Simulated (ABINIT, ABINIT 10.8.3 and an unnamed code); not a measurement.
## Do two plane-wave codes agree on K2NaAlH6 (Fm-3m)?

Wanted: a cross-check of GW on K2NaAlH6 (Fm-3m) between programs and kinds of potentials.

Program: ABINIT 10.8.3 and the unnamed code. Level of theory: LDA and many-body steps on it, plane waves. Results are calculated unless marked as measured.

## 1. The structure

It takes space group Fm-3m (No. 225, cubic). Conventional cell: a = 8.028 Å, b = 8.028 Å, c = 8.028 Å, α = 90.00°, β = 90.00°, γ = 90.00°. Nearest to K lie 12 H at 2.85 Å. Nearest to Na lie 6 H at 2.25 Å. Al has 6 H at 1.76 Å nearest. Nearest to H lie 1 Al at 1.76 Å and 1 Na at 2.25 Å and 4 H at 2.49 Å and 4 K at 2.85 Å. Farther neighbours are not listed.

The cell and positions are those that the Materials Project relaxed with its own functionals (PBE, PBE+U or r2SCAN), kept fixed.

## 2. Empty states on the mesh, 2×2×2 mesh, 250 bands

This step: ABINIT 10.8.3; DFT, LDA, plane waves, norm-conserving pseudopotentials.

The sums over transitions need many empty states on a uniform mesh; this step solves for them.

Contents of run.abi:

```
acell 3*1.0 Angstrom
rprim 
  0.000000000000 4.014033150000 4.014033150000
  4.014033150000 0.000000000000 4.014033150000
  4.014033150000 4.014033150000 0.000000000000
ntypat 4
znucl 19 11 13 1
natom 10
typat 1 1 2 3 4 4 4 4 4 4
xred 
  0.250000000000 0.250000000000 0.250000000000
  0.750000000000 0.750000000000 0.750000000000
  0.500000000000 0.500000000000 0.500000000000
  0.000000000000 0.000000000000 0.000000000000
  0.219525020000 0.780474980000 0.219525020000
  0.219525020000 0.780474980000 0.780474980000
  0.780474980000 0.219525020000 0.780474980000
  0.780474980000 0.219525020000 0.219525020000
  0.780474980000 0.780474980000 0.219525020000
  0.219525020000 0.219525020000 0.780474980000
pp_dirpath "pseudos"
pseudos "K.upf, Na.upf, Al.upf, H.upf"
ecut 38
ngkpt 2 2 2
nshiftk 1
shiftk 0 0 0
kptopt 1
chksymbreak 0
iscf -2
irdden 1
istwfk *1
nband 250
nbdbuf 22
tolwfr 1e-09
nstep 60
prtvol 0
indata_prefix "in"
outdata_prefix "out"
tmpdata_prefix "tmp"
```

Command:

```bash
> OMP_NUM_THREADS=1 mpirun -n 4 abinit run.abi > log
```

Numbers of over 12 decimals in the logs are rounded to 6 here.

The log of the run:

```text
.Version 10.8.3 of ABINIT. v10.8.2 released Aug 2026.

 Symmetries : space group Fm -3 m (#225); Bravais cF (face-center cubic)
[... echo of the input left out ...]
== DATASET  1 ==================================================================
-   mpi_nproc: 4, omp_nthreads: 1 (-1 if OMP is not activated)
-    --> not optimal distribution: autoparal keyword recommended in input file <--

--- !DatasetInfo
iteration_state: {dtset: 1, }
dimensions: {natom: 10, nkpt: 3, mband: 250, nsppol: 1, nspinor: 1, nspden: 1, mpw: 9841, }
cutoff_energies: {ecut:  38.0, pawecutdg:  -1.0, }
[...]
2.81201    2.81201    2.82354    2.82354    2.84564    2.84564    2.84564    2.84590
   2.84590    2.85235    2.85235    2.85235    2.88862    2.88870    2.88893    2.88907
   2.88935    2.89324
 prteigrs : prtvol=0 or 1, do not print more k-points.

== END DATASET(S) ==============================================================
================================================================================

 -outvars: echo values of variables after computation  --------
            nband         250
             nkpt           3
          spgroup         225
 [... the other variables as echoed above ...]

 Calculation completed.
```

Elapsed: 2 min, on 4 MPI ranks of Arm Neoverse V2, shared host; peak memory 0.5 GiB.

Numbers from this step:

```
gap                                                           : 2.023 eV
k of the valence top                                          : 0.5, 0.5, 0
k of the conduction bottom                                    : 0, 0, 0
least direct gap                                              : 2.510 eV
k points computed                                             : 3
lowest point of the top converged band, above the valence top : 72.1956 eV
```

On this mesh the gap is 2.023 eV.

The density comes from a self-consistent run that is not shown.

## 3. Screening, 2×2×2 mesh, 103 bands, screening to 114.3 eV

The RPA dielectric matrix is built and inverted for each q.

This step: RPA screening on LDA, plane waves, norm-conserving pseudopotentials.

run.abi, as its differences from that of step 2:

```diff
@@ -28,10 +28,11 @@
 chksymbreak 0
-iscf -2
-irdden 1
 istwfk *1
-nband 250
-nbdbuf 22
-tolwfr 1e-09
-nstep 60
-prtvol 0
+occopt 1
+irdwfk 1
+optdriver 3
+nband 103
+ecuteps 4.2
+inclvkb 2
+awtr 1
+symchi 1
 indata_prefix "in"
```

The log of the run:

```text
.Version 10.8.3 of ABINIT. v10.8.2 released Aug 2026.

 Symmetries : space group Fm -3 m (#225); Bravais cF (face-center cubic)
[... echo of the input left out ...]
== DATASET  1 ==================================================================
-   mpi_nproc: 4, omp_nthreads: 1 (-1 if OMP is not activated)

--- !DatasetInfo
iteration_state: {dtset: 1, }
dimensions: {natom: 10, nkpt: 3, mband: 103, nsppol: 1, nspinor: 1, nspden: 1, mpw: 9841, }
cutoff_energies: {ecut:  38.0, pawecutdg:  -1.0, }
electrons: {nelect:   3.60000000E+01, charge:   0.00000000E+00, occopt:   1.00000000E+00, tsmear:   1.00000000E-02, }

 SCREENING: Calculation of the susceptibility and dielectric matrices

 Based on a program developped by R.W. Godby, V. Olevano, G. Onida, and L. Reining.
 Incorporated in ABINIT by V. Olevano, G.-M. Rignanese, and M. Torrent.
.Using double precision arithmetic ; gwpc =  8

[... cell and pseudopotentials left out ...]
--------------------------------------------------------------------------------

 ==== K-mesh for the wavefunctions ====
 Number of points in the irreducible wedge :     3
[... list of points left out ...]
 Together with 48 symmetry operations and time-reversal symmetry
 yields     8 points in the full Brillouin Zone.

 ==== Q-mesh for the screening function ====
 Number of points in the irreducible wedge :     3
[... list of points left out ...]
 Together with 48 symmetry operations and time-reversal symmetry
 yields     8 points in the full Brillouin Zone.

 setmesh: FFT mesh size selected  =    40x   40x   40
          total number of points  =        64000

 vcoul_init : cutoff-mode = AUXILIARY_FUNCTION
 q-points for optical limit:   1
     1)      0.000010    0.000020    0.000030

- screening: taking advantage of time-reversal symmetry
- Maximum band index for partially occupied states nbvw = 18
- Remaining bands to be divided among processors   nbcw = 85
- Number of bands treated by each node ~21

 Number of electrons calculated from density =   36.0000; Expected =   36.0000
 average of density, n =  0.041241
 r_s =    1.7955
 omega_plasma =   19.5894 [eV]

 calculating chi0 at frequencies [eV] :
  1    0.000000E+00    0.000000E+00
  2    0.000000E+00    1.958944E+01

--------------------------------------------------------------------------------
  q-point number  1        q = ( 0.000000, 0.000000, 0.000000) [r.l.u.]
--------------------------------------------------------------------------------
[... chi0 elements left out ...]
 For q-point:  0.000010 0.000020 0.000030
  dielectric constant =   3.7718
  dielectric constant without local fields =   4.3133

  Average fulfillment of the sum rule on Im[epsilon] for q-point    1 :     53.10  [%]
[... wings left out ...]
  q-point number  2        q = ( 0.500000, 0.000000, 0.000000) [r.l.u.]
--------------------------------------------------------------------------------
[... chi0 elements left out ...]
  Average fulfillment of the sum rule on Im[epsilon] for q-point    2 :     58.44  [%]

 [... 1 further q-points ...]
```

Wall time 14 s (4 MPI ranks); peak memory 1.4 GiB; 56 s of CPU time.

This step gave:

```
ε∞ with local fields, on this mesh, along the program's q direction : 3.772
the same without local fields                                       : 4.313
plasma frequency                                                    : 19.59 eV
plane waves in the screening matrix                                 : 339
```

Local fields lower ε∞ by 13 %. On a Γ-centred mesh this coarse the value itself is usually too large, while a short band sum pulls it down.

## 4. ABINIT, norm-conserving, Godby-Needs plasmon pole

The self-energy is evaluated for the states that the input lists, and the levels follow from it, in one-shot runs by the linearised quasiparticle equation.

This step: G0W0 on LDA, plane waves, norm-conserving pseudopotentials.

run.abi, as its differences from that of step 3:

```diff
@@ -31,8 +31,17 @@
 irdwfk 1
-optdriver 3
+optdriver 4
 nband 103
+gwcalctyp 0
+ecutsigx 38
+symsigma 1
+nkptgw 2
+kptgw 
+  0.5000000000 0.5000000000 0.0000000000
+  0.0000000000 0.0000000000 0.0000000000
+bdgw 
+  17 21
+  17 22
 ecuteps 4.2
-inclvkb 2
-awtr 1
-symchi 1
+irdscr 1
+ppmodel 1
 indata_prefix "in"
```

The log of the run:

```text
.Version 10.8.3 of ABINIT. v10.8.2 released Aug 2026.

 Symmetries : space group Fm -3 m (#225); Bravais cF (face-center cubic)
[... echo of the input left out ...]
== DATASET  1 ==================================================================
-   mpi_nproc: 4, omp_nthreads: 1 (-1 if OMP is not activated)

--- !DatasetInfo
iteration_state: {dtset: 1, }
dimensions: {natom: 10, nkpt: 3, mband: 103, nsppol: 1, nspinor: 1, nspden: 1, mpw: 9841, }
cutoff_energies: {ecut:  38.0, pawecutdg:  -1.0, }
electrons: {nelect:   3.60000000E+01, charge:   0.00000000E+00, occopt:   1.00000000E+00, tsmear:   1.00000000E-02, }

 SIGMA: Calculation of the GW corrections

 Based on a program developped by R.W. Godby, V. Olevano, G. Onida, and L. Reining.
 Incorporated in ABINIT by V. Olevano, G.-M. Rignanese, and M. Torrent.
.Using double precision arithmetic ; gwpc =  8

[... cell and pseudopotentials left out ...]
--------------------------------------------------------------------------------

 ==== K-mesh for the wavefunctions ====
 Number of points in the irreducible wedge :     3
[... list of points left out ...]
 Together with 48 symmetry operations and time-reversal symmetry
 yields     8 points in the full Brillouin Zone.

 ==== Q-mesh for screening function ====
 Number of points in the irreducible wedge :     3
[... list of points left out ...]
 Together with 48 symmetry operations and time-reversal symmetry
 yields     8 points in the full Brillouin Zone.

 vcoul_init : cutoff-mode = AUXILIARY_FUNCTION
 q-points for optical limit:   1
     1)      0.000010    0.000020    0.000030
 setmesh: FFT mesh size selected  =    60x   60x   60
          total number of points  =       216000

 Number of electrons calculated from density =   36.0000; Expected =   36.0000
 average of density, n =  0.041241
 r_s =    1.7955
 omega_plasma =   19.5894 [eV]

 === KS Band Gaps ===
  >>>> For spin  1
   Minimum direct gap =   2.5103 [eV], located at k-point      :   0.0000  0.0000  0.0000
   Fundamental gap    =   2.0231 [eV], Top of valence bands at :   0.5000  0.5000  0.0000
                                       Bottom of conduction at :   0.0000  0.0000  0.0000
 SIGMA fundamental parameters:
 PLASMON POLE MODEL  1
 number of plane-waves for SigmaX                 9841
 number of plane-waves for SigmaC and W            339
 number of plane-waves for wavefunctions          9841
 number of bands                                   103
 number of independent spin polarizations            1
 number of spinorial components                      1
 number of k-points in IBZ                           3
 number of q-points in IBZ                           3
 number of symmetry operations                      48
 number of k-points in BZ                            8
 number of q-points in BZ                            8
 number of frequencies for dSigma/dE                 9
 frequency step for dSigma/dE [eV]                0.25
 number of omega for Sigma on real axis              0
 max omega for Sigma on real axis  [eV]           0.00
 zcut for avoiding poles [eV]                     0.10

 EPSILON^-1 parameters (SCR file):
 dimension of the eps^-1 matrix on file            339
 dimension of the eps^-1 matrix used               339
 number of plane-waves for wavefunctions          9841
 number of bands                                   103
 number of q-points in IBZ                           3
 number of frequencies                               2
 number of real frequencies                          1
 number of imag frequencies                          1

 matrix elements of self-energy operator (all in [eV])

 Perturbative Calculation

--- !SelfEnergy_ee
iteration_state: {dtset: 1, }
kpoint     : [   0.500,    0.500,    0.000, ]
spin       : 1
KS_gap     :    3.228
QP_gap     :    5.541
Delta_QP_KS:    2.313
data: !SigmaeeData |
     Band     E0 <VxcDFT>   SigX SigC(E0)      Z dSigC/dE  Sig(E)    E-E0       E
       17  -0.040 -10.253 -13.342   1.935   0.801  -0.248 -11.178  -0.925  -0.965
       18   1.874 -11.170 -14.166   1.875   0.800  -0.250 -12.067  -0.897   0.978
       19   5.103  -8.263  -3.503  -3.070   0.838  -0.194  -6.846   1.416   6.519
       20   7.206  -9.407  -4.181  -3.184   0.829  -0.206  -7.714   1.693   8.898
       21   7.206  -9.407  -4.181  -3.184   0.829  -0.206  -7.714   1.693   8.898

--- !SelfEnergy_ee
iteration_state: {dtset: 1, }
kpoint     : [   0.000,    0.000,    0.000, ]
spin       : 1
KS_gap     :    2.510
QP_gap     :    4.627
Delta_QP_KS:    2.117
data: !SigmaeeData |
     Band     E0 <VxcDFT>   SigX SigC(E0)      Z dSigC/dE  Sig(E)    E-E0       E
       17   1.387 -10.771 -13.695   1.853   0.801  -0.248 -11.628  -0.858   0.529
       18   1.387 -10.771 -13.695   1.853   0.801  -0.248 -11.628  -0.858   0.529
       19   3.897  -8.623  -4.189  -2.921   0.832  -0.202  -7.364   1.260   5.157
       20   7.209  -8.631  -3.820  -3.238   0.830  -0.205  -7.325   1.306   8.515
       21   7.209  -8.631  -3.820  -3.238   0.830  -0.205  -7.325   1.306   8.515
       22   7.209  -8.631  -3.820  -3.238   0.830  -0.205  -7.325   1.306   8.515

== END DATASET(S) ==============================================================
================================================================================

 -outvars: echo values of variables after computation  --------
           etotal      0.0000000000E+00
            nband         103
             nkpt           3
          spgroup         225
 [... the other variables as echoed above ...]

 Calculation completed.
```

Run time: 8.7 s. Hardware: 4 MPI ranks; peak memory 1 GiB; 34 s of CPU time.

Numbers from this step:

```
G0W0 gap on the points computed              : 4.179 eV
starting gap on the mesh                     : 2.023 eV
k of the valence top                         : 0.5, 0.5, 0
k of the conduction bottom                   : 0, 0, 0
Z at the valence top                         : 0.8
Z at the conduction bottom                   : 0.832
least direct G0W0 gap on the computed points : 4.628 eV
```

The gap on the mesh goes from 2.02 eV to 4.18 eV, a correction of +2.16 eV.

## 5. Screening, 2×2×2 mesh, 103 bands, screening to 114.3 eV

This step: RPA screening on LDA, plane waves, norm-conserving pseudopotentials.

run.abi, as its differences from that of step 4:

```diff
@@ -31,17 +31,14 @@
 irdwfk 1
-optdriver 4
+optdriver 3
 nband 103
-gwcalctyp 0
-ecutsigx 38
-symsigma 1
-nkptgw 2
-kptgw 
-  0.5000000000 0.5000000000 0.0000000000
-  0.0000000000 0.0000000000 0.0000000000
-bdgw 
-  17 21
-  17 22
 ecuteps 4.2
-irdscr 1
-ppmodel 1
+inclvkb 2
+awtr 1
+symchi 1
+gwcalctyp 2
+nfreqre 16
+freqremax 40 eV
+nfreqim 8
+spmeth 1
+nomegasf 120
 indata_prefix "in"
```

The log of the run:

```text
.Version 10.8.3 of ABINIT. v10.8.2 released Aug 2026.

 Symmetries : space group Fm -3 m (#225); Bravais cF (face-center cubic)
[... echo of the input left out ...]
== DATASET  1 ==================================================================
-   mpi_nproc: 4, omp_nthreads: 1 (-1 if OMP is not activated)

--- !DatasetInfo
iteration_state: {dtset: 1, }
dimensions: {natom: 10, nkpt: 3, mband: 103, nsppol: 1, nspinor: 1, nspden: 1, mpw: 9841, }
cutoff_energies: {ecut:  38.0, pawecutdg:  -1.0, }
electrons: {nelect:   3.60000000E+01, charge:   0.00000000E+00, occopt:   1.00000000E+00, tsmear:   1.00000000E-02, }

 SCREENING: Calculation of the susceptibility and dielectric matrices

 Based on a program developped by R.W. Godby, V. Olevano, G. Onida, and L. Reining.
 Incorporated in ABINIT by V. Olevano, G.-M. Rignanese, and M. Torrent.
.Using double precision arithmetic ; gwpc =  8

[... cell and pseudopotentials left out ...]
--------------------------------------------------------------------------------

 ==== K-mesh for the wavefunctions ====
 Number of points in the irreducible wedge :     3
[... list of points left out ...]
 Together with 48 symmetry operations and time-reversal symmetry
 yields     8 points in the full Brillouin Zone.

 ==== Q-mesh for the screening function ====
 Number of points in the irreducible wedge :     3
[... list of points left out ...]
 Together with 48 symmetry operations and time-reversal symmetry
 yields     8 points in the full Brillouin Zone.

 setmesh: FFT mesh size selected  =    40x   40x   40
          total number of points  =        64000

 vcoul_init : cutoff-mode = AUXILIARY_FUNCTION
 q-points for optical limit:   1
     1)      0.000010    0.000020    0.000030

- screening: taking advantage of time-reversal symmetry
- Maximum band index for partially occupied states nbvw = 18
- Remaining bands to be divided among processors   nbcw = 85
- Number of bands treated by each node ~21

 Number of electrons calculated from density =   36.0000; Expected =   36.0000
 average of density, n =  0.041241
 r_s =    1.7955
 omega_plasma =   19.5894 [eV]

 calculating chi0 at frequencies [eV] :
  1    0.000000E+00    0.000000E+00
  2    2.666667E+00    0.000000E+00
  3    5.333333E+00    0.000000E+00
[...]
23    0.000000E+00    4.989091E+01
 24    0.000000E+00    7.024694E+01

--------------------------------------------------------------------------------
  q-point number  1        q = ( 0.000000, 0.000000, 0.000000) [r.l.u.]
--------------------------------------------------------------------------------
[... chi0 elements left out ...]
  [... further frequencies ...]

 No. of calculated frequencies >  15, stop printing
 For q-point:  0.000010 0.000020 0.000030
  dielectric constant =   3.7836
  dielectric constant without local fields =   4.3286

  Average fulfillment of the sum rule on Im[epsilon] for q-point    1 :     53.10  [%]
[... wings left out ...]
  q-point number  2        q = ( 0.500000, 0.000000, 0.000000) [r.l.u.]
--------------------------------------------------------------------------------
[... chi0 elements left out ...]
  [... further frequencies ...]

 No. of calculated frequencies >  15, stop printing
  Average fulfillment of the sum rule on Im[epsilon] for q-point    2 :     58.44  [%]

 [... 1 further q-points ...]
```

Run time: 19 s. Hardware: 4 MPI ranks; peak memory 2 GiB.

This step gave:

| Quantity | Value |
| --- | --- |
| ε∞ with local fields, on this mesh, along the program's q direction | 3.784 |
| the same without local fields | 4.329 |
| plasma frequency | 19.59 eV |
| plane waves in the screening matrix | 339 |

[end of part 1 of 2]

[Paths, hosts, dates, memory and timing lines, banners, echoed tables and standing remarks are left out of the program output.]

[Logs are printed without paths, hosts, clocks, repeated set-up lines and the standing remarks that a program may print on its own settings, such as how far it seeks lower states.]

[Runs of the session that timed out or met a known fault of the program may be left out.]

[Hosts, paths, dates, database ids (printed as entryN), source tags and the programs' standing remarks are cut or masked in the printed files.]

[G0W0 gaps are taken among the corrected bands and points alone; a level outside them can change the order at an edge.]

[Where the unnamed code stands beside ABINIT at settings called matched, ABINIT's density can come from a denser mesh and the files from another edition; pairs whose starting gaps differed by over 0.03 eV were left out, so agreement reads better than it is.]
